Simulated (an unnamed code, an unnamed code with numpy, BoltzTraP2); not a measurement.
# BN: Seebeck coefficient, 900 K against p-type doping, fitted and tested on a withheld row

System: BN, 1 B and 1 N in the cell, space group F-43m. Cell as run: a = 2.564, b = 2.564, c = 2.564 Å, angles 60.0, 60.0, 60.0°, 2 atoms. From the study “BN: band edges, effective masses and transport”.

Method: DFT LDA, scalar-relativistic, plane waves, PAW (unnamed code). Settings shared by all rows: cutoff 420 eV, Gaussian occupations. Semilocal functionals usually give gaps that are too small, and light masses that are too light along with them. The cell is held at the given size, where this functional leaves a pressure of -14.2 GPa; gaps, masses and elastic constants belong to that cell. Without spin–orbit coupling the valence top is threefold; the coupling would split off one band and change the heavy-hole masses.

Boltzmann transport in rigid bands with a constant relaxation time, without phonon drag. Mean of the diagonal.

Computed values, one withheld:

| p-type doping (cm⁻³) | Seebeck coefficient, 900 K (μV/K) |
| --- | --- |
| 1.000e17 | 935.1 |
| 1.000e18 | ? |
| 3.000e18 | 642.0 |
| 1.000e19 | 538.4 |
| 3.000e19 | 443.9 |
| 1.000e20 | 341.1 |
| 3.000e20 | 248.9 |
| 1.000e21 | 154.7 |

**Question.** Choose a law, fit it, and give the withheld Seebeck coefficient, 900 K (p-type doping = 1.000e18 cm⁻³).

**Law.** For a non-degenerate semiconductor the Seebeck coefficient moves by (k/e) ln 10 = 198 μV/K for each decade of carriers, a straight line in log10 n. Only rows with |S| over 200 μV/K (a picked bound, near the onset of degeneracy) and past any maximum of |S| are used. In symbols, S = c0 + c1 log10 n, with Seebeck coefficient, 900 K in μV/K.

**Fit.** Least squares on 6 rows: the means are 19.0718 for log10 n and 524.9 for the value; the sums about the means are Sxx = 7.65163 and Sxy = -1511.73. So c1 = Sxy/Sxx = -197.57 and c0 = 524.9 − c1 × 19.0718 = 4292.92.

| p-type doping (cm⁻³) | log10 n | computed | fit | computed − fit |
| --- | --- | --- | --- | --- |
| 1.000e17 | 17 | 935.1 | 934.23 | 0.87 |
| 3.000e18 | 18.477 | 642.0 | 642.42 | -0.42 |
| 1.000e19 | 19 | 538.4 | 539.09 | -0.69 |
| 3.000e19 | 19.477 | 443.9 | 444.85 | -0.95 |
| 1.000e20 | 20 | 341.1 | 341.52 | -0.42 |
| 3.000e20 | 20.477 | 248.9 | 247.28 | 1.62 |

The slope is -198 μV/K a decade, 100 % of the non-degenerate 198.

**Prediction.** At p-type doping = 1.000e18 cm⁻³, log10 n = 18, so the law predicts 736.66 μV/K. The computed value is 736.7 μV/K, within one unit of its last digit of the prediction. The row lies between fitted rows, so this is an interpolation. The miss is of the size of the rounding of the printed values.

Measured cost of this study's runs, whether or not they are used above (unnamed code, LDA, BN, 2 atoms, cutoff 420 eV), all on 4 threads of Arm Neoverse V2, shared host:

| run | k-mesh | dense mesh | wall time |
| --- | --- | --- | --- |
| SCF | 8×8×8 | – | 0.66 s |
| SCF | 12×12×12 | – | 0.36 s |
| SCF, dense-mesh levels and bands, from a saved state | 12×12×12 | 24×24×24 | 1.2 s |
| SCF and states at listed k-points, from a saved state | 12×12×12 | – | 0.6 s |

[Hosts, paths, dates, database ids (printed as entryN), source tags and the programs' standing remarks are cut or masked in the printed files.]
